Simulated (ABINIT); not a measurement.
MgS (F-43m), treated twice.

```xyz
2
Lattice="0.0000 2.8331 2.8331 2.8331 0.0000 2.8331 2.8331 2.8331 0.0000" Properties=species:S:1:pos:R:3 pbc="T T T"
Mg    0.0000    0.0000    0.0000
S     4.2497    4.2497    4.2497
```

The cell and positions are those that the Materials Project relaxed with its own functionals (PBE, PBE+U or r2SCAN), kept fixed. This is not the form that MgS usually takes at ambient conditions.

The first (ABINIT, G0W0 on LDA, norm-conserving files, 4×4×4 mesh, 26 bands, screening to 87.1 eV, Godby-Needs plasmon pole) moved the gap on the mesh from 3.17 eV to 4.89 eV.

Question: What gap does the second give (ABINIT, QSGW on LDA, norm-conserving files, 4×4×4 mesh, 26 bands, screening to 87.1 eV, Godby-Needs plasmon pole, carried to self-consistency)?

5.83 eV, that is +0.94 eV from the first. Updating levels and orbitals weakens the screening, and without vertex terms the gap overshoots.

The 4×4×4 mesh is coarse for this cell, which bears on the long-range parts of exchange and screening.

In the updated screening the q = 0 part is built from Kohn-Sham bands under a rigid shift, the other q from the quasiparticle levels.

Measured cost of this study's runs, whether or not they are used above (ABINIT, LDA, MgS, 2 atoms, cutoff 38 Ha), all on 4 MPI ranks of Arm Neoverse V1, shared host:

| run | k-mesh | bands | screening cutoff | frequencies | runs | wall time |
| --- | --- | --- | --- | --- | --- | --- |
| SCF | 6×6×6 | – | – | – | 1 | 9.4 s |
| states at fixed density | 4×4×4 | 30 | – | – | 1 | 5.5 s |
| screening | 4×4×4 | 26 | 3.2 Ha | plasmon pole | 1 | 4.4 s |
| G0W0 self-energy | 4×4×4 | 26 | 3.2 Ha | plasmon pole | 1 | 2.5 s |
| QSGW self-energy, one cycle | 4×4×4 | 26 | 3.2 Ha | plasmon pole | 8 | 45 to 52 s each |
| screening, one cycle | 4×4×4 | 26 | 3.2 Ha | plasmon pole | 14 | 2.4 to 4.2 s each |

Each time is that of one step. Some steps read the files of earlier runs, which need not all be listed here.

[Paths, hosts, dates, memory and timing lines, banners, echoed tables and standing remarks are left out of the program output.]

[Logs are printed without paths, hosts, clocks, repeated set-up lines and the standing remarks that a program may print on its own settings, such as how far it seeks lower states.]

[Runs of the session that timed out or met a known fault of the program may be left out.]

[Hosts, paths, dates, database ids (printed as entryN), source tags and the programs' standing remarks are cut or masked in the printed files.]

[G0W0 gaps are taken among the corrected bands and points alone; a level outside them can change the order at an edge.]

[Where the unnamed code stands beside ABINIT at settings called matched, ABINIT's density can come from a denser mesh and the files from another edition; pairs whose starting gaps differed by over 0.03 eV were left out, so agreement reads better than it is.]
